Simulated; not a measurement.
# C_In in In2O3 (R-3c), charge −1, part 2 of 2

One charge state (−1) of a substitutional impurity in In2O3 (R-3c), run in a cell of 80 host atoms with 1 In taken out and 1 C put in.

Plane-wave PAW DFT, r2SCAN; relaxation and single points of a defect supercell at fixed charge in a uniform background.

So far: The structure; Relaxation, r2SCAN.

**2. Relaxation, r2SCAN (continued)**

Level of this step: plane-wave PAW DFT, r2SCAN; relaxation of all atoms of a defect supercell at fixed charge in a uniform background; PAW set soft_1.

Relaxation path:

```
step  energy less that of the first step (eV)  largest force component (eV/Å)
   1                                   0.0000                          1.5918
   2                                  -1.3714                          1.1105
   3                                  -2.1354                          1.1853
   4                                  -2.9543                          2.5598
   5                                  -4.3522                          3.2231
   6                                  -6.1420                          8.6217
   7                                  -7.3606                          4.4325
   8                                  -7.6270                          2.2120
   9                                  -7.9110                          0.3130
  10                                  -7.9165                          0.4460
  11                                  -7.9488                          0.1121
  12                                  -7.9513                          0.0210
  13                                  -7.9514                          0.0040
```

The atoms that moved most (Å, from the sites as typed, ahead of the random displacement, the mean shift of all atoms taken out):

```
atom      dx      dy      dz  length
  C2   0.000   0.000   0.878   0.878
 O19   0.432   0.489   0.024   0.653
 O28   0.208  -0.619   0.024   0.653
 O50  -0.640   0.129   0.024   0.653
 O16   0.077  -0.101  -0.171   0.214
 O27  -0.126  -0.016  -0.171   0.214
 O45   0.049   0.118  -0.171   0.214
 In1   0.000   0.000   0.167   0.167
```

The largest force component ends at 0.0040 eV/Å, within the tolerance of 0.02 eV/Å. The energy fell by 7.95 eV, counted from the randomly displaced start.

Neighbours of C2 at the end:

```
atom  distance (Å)
 O50         1.299
 O28         1.299
 O19         1.299
 O67         3.123
 O55         3.123
 O36         3.123
 O45         3.147
 O16         3.147
 O27         3.147
```

Among the atoms that came to bonding distance: O19–C2 1.30 Å (from 2.13); O28–C2 1.30 Å (from 2.13); O50–C2 1.30 Å (from 2.13).

**3. Single point**

Defect states can disperse in a cell of this size, so the energy is taken again at a 2×2×2 shifted mesh, on the relaxed structure. This run also reports how far each state near the gap is spread.

The sampling is now a 2×2×2 shifted mesh.

Input file qm1.point/input.yaml:

```yaml
crystal:
  checkpoint: "../qm1.relax.run"
  host: checkpoint
total_charge: -1
basis:
  ecutwfc: 500
  xc_grid: 2
hamiltonian:
  xc: r2scan
  pseudopotentials: { kind: paw, paw: { folder: soft_1 } }
kpoints:
  mp_grid: { grid: [2, 2, 2], shift: [0.5, 0.5, 0.5] }
scf:
  occupations: { method: fermi_dirac, width: 0.01 }
  max_iter: 80
output:
  forces: true
  eigenvalues: true
  charged_corrections:
    epsilon: [5.22, 5.22, 4.98]
    static_epsilon: [12.14, 12.14, 15.15]
    defect_position: [0.428533, 0.428533, 0.428533]
  eigenstates: { localisation: true }
  populations: true
  band_densities: [{ bands: [v1, v1] }, { bands: [c1, c1] }]
  write_density: true
  write_potential: true
  volumetric_format: npy
checkpoint:
  read: "../qm1.relax.run"
  write: "../qm1.point.run"
  compress: false
  write_wavefunctions: false
  write_every: 100000
```

Run with:

```
$ dft run input.yaml --threads 4 --pin off --max-ram 15073MiB --backend cpu --events-out ev --progress --plain --runs-dir out
```

Numbers of over 12 decimals in the logs are rounded to 6 here.

Output:

```text
[...]
Warning: the atoms were moved onto the symmetric positions of the space group found under crystal.symmetry.tolerance 1.0e-5 (fractional; [...]
Warning: checkpoint.read: the run can stay near the saved state's solution: 62 site(s) moved relative to the saved geometry (max |Δs| = 6.644e-6 fractional); [...]
crystal.checkpoint: the structure is that of <dir>, a `relax` run, at its step 13: its result, under r2scan at a charge of -1 e; 80 atoms read, 0 with a starting moment; crystal.structure_sha256 for this input is
[...]
Crystal: 80 atoms, lattice volume = 1020.616 Å³
Basis set: ecut = 500 eV, 25859 PW (Γ), exchange–correlation on 180×180×180 points (8 copies of the dense FFT grid, shifted against one another)
Bands: 428, of which v1, the nominal top of the filled ones, is band 348 counted from 1 (347 counted from 0)
Symmetry: 3 space group operations
[...]
k-points: 2 of 8 (time reversal used)
[...]
SCF iter   7: F=-201517.793528 eV  HF=-201517.793529 eV  |F-HF|=2.20e-8  |Δ(HF+E_count)|=   3.78e-8  Δρ=2.36e-6  dr2=5.37e-8  dr2_τ=6.59e-9  ethr=1.44e-11  ⟨swp⟩=11.5  Hψ=5862  notcnv=0
SCF 1 converged in 7 iterations: F = -201517.793528 eV  dr2 = 5.37e-8
[...]
SCF converged after 7 iterations
Free energy (F): -201517.793528 eV
[...]
Internal energy: -201517.793528 eV  (E = F + TS)
E sigma→0 (E₀):  -201517.793528 eV
Fermi energy:    11.609511 eV
[...]
--- Forces (eV/Å), atoms counted from 1 ---
  atom   1  In     0.00000000     0.00000000     0.01151474
  atom   2  C     -0.00000000    -0.00000000    -0.00662559
  [... 13 atoms left out ...]
  atom  16  O     -0.02228195     0.01996915    -0.01191348
  [... 2 atoms left out ...]
  atom  19  O      0.02353153     0.04487194     0.00088431
  [... 7 atoms left out ...]
  atom  27  O      0.02843477     0.00931217    -0.01191348
  atom  28  O      0.02709448    -0.04281487     0.00088431
  [... 16 atoms left out ...]
  atom  45  O     -0.00615281    -0.02928131    -0.01191348
  [... 4 atoms left out ...]
  atom  50  O     -0.05062600    -0.00205707     0.00088431
  [... 3 atoms left out ...]
  atom  54  In     0.03206942    -0.01285446     0.03134915
  [... 9 atoms left out ...]
  atom  64  In    -0.00490242     0.03420016     0.03134915
  [... 16 atoms left out ...]
  max |Σ_I F_I| component: 2.79e-4 eV/Å
[...]
F Makov-Payne    = n/a  (the rows are of the electrons' constant alone; dft place-levels tells what screens the charge)
[...]
--- Band table (eV) ---
[...]
--- Löwdin populations: 80 sites ---
  site symbol       q [e]
     0     In     11.7566
     1      C      3.2270
  [... 13 atoms left out ...]
    15      O      6.8063
  [... 2 atoms left out ...]
    18      O      6.4821
  [... 7 atoms left out ...]
    26      O      6.8063
    27      O      6.4821
  [... 16 atoms left out ...]
    44      O      6.8063
  [... 4 atoms left out ...]
    49      O      6.4821
  [... 3 atoms left out ...]
    53     In     11.7733
  [... 9 atoms left out ...]
    63     In     11.7733
  [... 16 atoms left out ...]
  spilling = 0.003824 (of n_electrons = 696.000000)
--- Band densities, each state counted as filled ---
  window                                       electrons  max residual (eV)  cut levels
  bands: [v1, v1]                               2.000000             2.7e-9           0
  bands: [c1, c1]                               2.000000             1.2e-4           0
```

Wall time 2.4 min (4 threads of Arm Neoverse V1, shared host); peak memory 5.4 GiB.

Under r2SCAN at a 2×2×2 shifted mesh the largest force component on this structure is 0.07 eV/Å.

States next to the filling edge at the first k-point, on the run's own zero (eigenstates.tsv). The participation number counts the atoms that a state is spread over, of 80; bands count from 0.

```
spin  band  energy (eV)  occupation  participation  largest share on  share
both   342        8.324        2.00            9.6               O16   0.18
both   343        8.337        2.00           17.5               O16   0.11
both   344        8.338        2.00           19.3               O16   0.10
both   345        8.517        2.00            6.8               O16   0.22
both   346        8.524        2.00            6.8               O16   0.22
both   347       10.357        2.00           77.1              In71   0.02
both   348       12.108        0.00           77.2              In71   0.02
both   349       13.166        0.00           53.4              In11   0.04
both   350       13.301        0.00           43.7              In11   0.05
both   351       13.348        0.00           32.1              In71   0.11
both   352       13.360        0.00           57.3              In11   0.03
```

Under r2SCAN at the first k-point of a 2×2×2 shifted mesh, the highest filled state is spread over 77 of 80 atoms, and the lowest empty one, 1.75 eV above it, is spread over 77 of 80 atoms.

Valence electrons by atom (Löwdin), nearest atoms first, with the excess over far atoms of the same element, which can also hold differences between inequivalent host sites (the log counts sites from 0):

```
atom  distance from the centre (Å)  electrons  excess
  C2                          0.88      3.227       -
 O50                          1.58      6.482  -0.309
 O28                          1.58      6.482  -0.309
 O19                          1.58      6.482  -0.309
 O45                          2.46      6.806   0.015
 O16                          2.46      6.806   0.015
 O27                          2.47      6.806   0.015
 In1                          2.95     11.757  -0.022
```

Smooth density of the highest filled band in the ac plane at fractional y = 0.429, through the centre, with atoms of C and O and In within 0.45 Å of it.

Values in units of 1e-3 Å⁻³, 13 rows by 16 columns, each cell a mean:
```
 3.1  1.1  0.7  0.6  1.1  2.5  0.1  0.6  1.8  0.9  0.8  0.5  0.7  2.4  0.2  1.7
 3.9  2.2  1.7  1.4  1.0  1.2  1.8  1.5  2.7  1.4  1.3  1.6  1.0  0.9  1.6  1.0
 2.0  2.5  3.2  4.8  3.9  2.0  0.9  1.4  1.7  1.4  1.3  2.3  2.8  1.9  0.8  1.2
 7.6  1.2  2.4  3.1  3.1  2.7  1.2  2.6  4.4  0.8  0.8  0.6  1.4  1.9  1.1  2.8
 2.2  1.0  1.8  1.3  1.1  5.2  0.8  0.4  1.5  0.9  1.3  0.7  5.9  3.2  0.7  0.6
 0.8  0.9  1.5  1.3  0.6  6.4  3.2  0.4  0.5  1.0  1.7  1.4  1.1  1.5  0.8  1.1
 1.2  0.6  0.5  0.6  0.4  0.4  2.2  3.2  0.9  0.4  0.8  0.8  1.2  2.3  1.4  2.1
 2.0  0.8  0.4  0.5  0.6  0.5  1.1  3.5  1.5  0.4  0.5  0.7  0.7  1.6  0.6 -0.3
 2.5  1.3  0.9  1.2  1.3  0.9  0.5  0.5  0.4  0.2  0.7  2.4  2.0  1.1  1.4  1.8
 1.7  0.9  0.7  1.0  1.8  1.7  0.7  0.8  0.6  0.5  0.6  1.5  2.6  2.1  0.6  2.1
 5.8  0.9  0.7  0.8  3.3  1.3  0.6  1.9  5.3  0.9  1.0  0.8  4.7  1.6  0.8  2.0
 0.7  1.0  1.9  0.9  4.1  3.2  0.5  0.4  0.9  0.6  1.5  1.1  3.6  3.3  0.7  0.9
 1.6  1.4  1.8  1.6  1.2  1.2  1.4  1.6  0.8  0.6  1.0  1.2  1.4  1.9  2.6  3.0
```
Columns run along a (11.6 Å), rows up along c (11.6 Å). Atoms in or near the plane, at fractional coordinates: C at (0.46, 0.46), O at (0.27, 0.12), In at (0.43, 0.93), O at (0.34, 0.58), In at (0.93, 0.42), In at (0.93, 0.93).

Smooth density of the lowest empty band in the ac plane at fractional y = 0.429, through the centre, with atoms of C and O and In within 0.45 Å of it.

Ten even steps from '0' (-0.20 × 1e-2 Å⁻³) to '9' (1.78 × 1e-2 Å⁻³), each cell a mean:
```
221111111122111121111111111121123
321111111112200012111111111111001
222111111111221122111111111111111
222222222111122222211111111111111
112223444322111111111111111111111
211122345443211121111111111111111
541112233333211233111111111111112
332112211111111123211111122111111
111112211134111111111111144211111
111112211159621111111221113211111
111111111112321111111221111111111
111111111111123221111111111111222
211111111111149842111111111221112
211111111111126962111111111121001
221111111111111332111111111122111
221111111111111111111112221111222
111111111111111111111112332211111
111111111111111111111111222211112
421111111111111122111111111111113
331111112211111123211111244111111
111111113631111111111111157411111
111122111331111111111111123311111
111222211111111111111111111111221
211111111111112211111111111122232
```
Columns run along a (11.6 Å), rows up along c (11.6 Å). Atoms in or near the plane, at fractional coordinates: C at (0.46, 0.46), O at (0.27, 0.12), In at (0.43, 0.93), O at (0.34, 0.58), In at (0.93, 0.42), In at (0.93, 0.93).

Electrostatic potential energy in the ac plane at fractional y = 0.429, through the centre, with atoms of C and O and In within 0.45 Å of it. With pseudopotentials it is smooth inside the atoms' cores, unlike the true potential.

Values in eV, 13 rows by 16 columns, each cell a mean:
```
  5  14  14  13  12  -4 -25 -21   3  14  14  13  12  -4 -25 -20
 -8  11  13  10   9   9  -8 -22  -8  11  13  10   9   9 -10 -23
  7  12  12   7  -1   5  11   7   8  12  13   7  -2   5  11   6
 -9  11  13  11   6   5  11   2  -8  11  14  12   4   5  11   3
  4   8  11  13   9  -4  10  13   6   9  11  12 -10  -1  13  14
 14  12  10  12  12 -13 -12   9  13  12  11  12  10   5  10  13
 11  14  14  14  15  13  -3 -22  -1  13  14  13  12  -4 -19  -6
 -5  13  14  12  13  15  12  -4  -6  10  13  12  11   3 -21 -25
 -3  11  13   8   1   9  14  14  13  13  12   6   1   9   5  -9
  5  13  14  11   1   1  11  11  12  14  14   9  -2   1  11   3
 -9   9  13  11  -6   7  12   6  -9   9  12  11  -6   6  12   6
 13  10   9  12  -3  -2  13  15  12   9   8  12   0   1  13  14
 13  13  12  12  11   1  -4   7  14  13  12  12  11   2  -3   8
```
Columns run along a (11.6 Å; values clipped at the 3rd and 97th percentile), rows up along c (11.6 Å). Atoms in or near the plane, at fractional coordinates: C at (0.46, 0.46), O at (0.27, 0.12), In at (0.43, 0.93), O at (0.34, 0.58), In at (0.93, 0.42), In at (0.93, 0.93).

**4. Outcome**

```
charge                                                                 : −1
total moment                                                           : none, the run has no spin polarisation
energy gained in the first finished relaxation of this state as set up : 7.95 eV, from the randomly displaced start
largest displacement from the ideal sites                              : 0.88 Å
neighbours of C2                                                       : O 1.30, O 1.30, O 1.30, O 3.12, O 3.12, O 3.12, O 3.15, O 3.15, O 3.15 Å
move of C2 off its site                                                : 0.88 Å
highest filled state at the first k-point                              : spread over 77 of 80 atoms
lowest empty state at the first k-point                                : 1.75 eV above it, spread over 77 of 80 atoms
```

**Reading.** At charge −1 the cell relaxes by 7.95 eV from its start (a figure that depends in part on that start) in its first finished relaxation; after the last one (r2SCAN) atoms stand up to 0.88 Å from the ideal sites; at the first k-point the highest filled state is spread over 77 of 80 atoms and the lowest empty one lies 1.75 eV above it. The energy fell by 7.951 eV from the randomly displaced start; against the sites as typed, C2 ends farthest off, by 0.88 Å, once the mean shift is taken out. C2 ends 0.88 Å from where it was put, so the defect's name tells the start alone. Limits: r2SCAN makes the gap too small and tends to spread out bound carriers; spin–orbit coupling, which can matter with heavy atoms, is left out.

[Logs are printed without paths, hosts, clocks, repeated set-up lines and the standing remarks that a program may print on its own settings, such as how far it seeks lower states.]

[Hosts, paths, dates, database ids (printed as entryN), source tags and the programs' standing remarks are cut or masked in the printed files.]

[A defect's name tells the site on which it was built; relaxed atoms can leave that site.]

[For some hosts the program warned that the k-mesh of the response run may be too coarse for force constants and the static dielectric constant; such warnings are not shown here.]
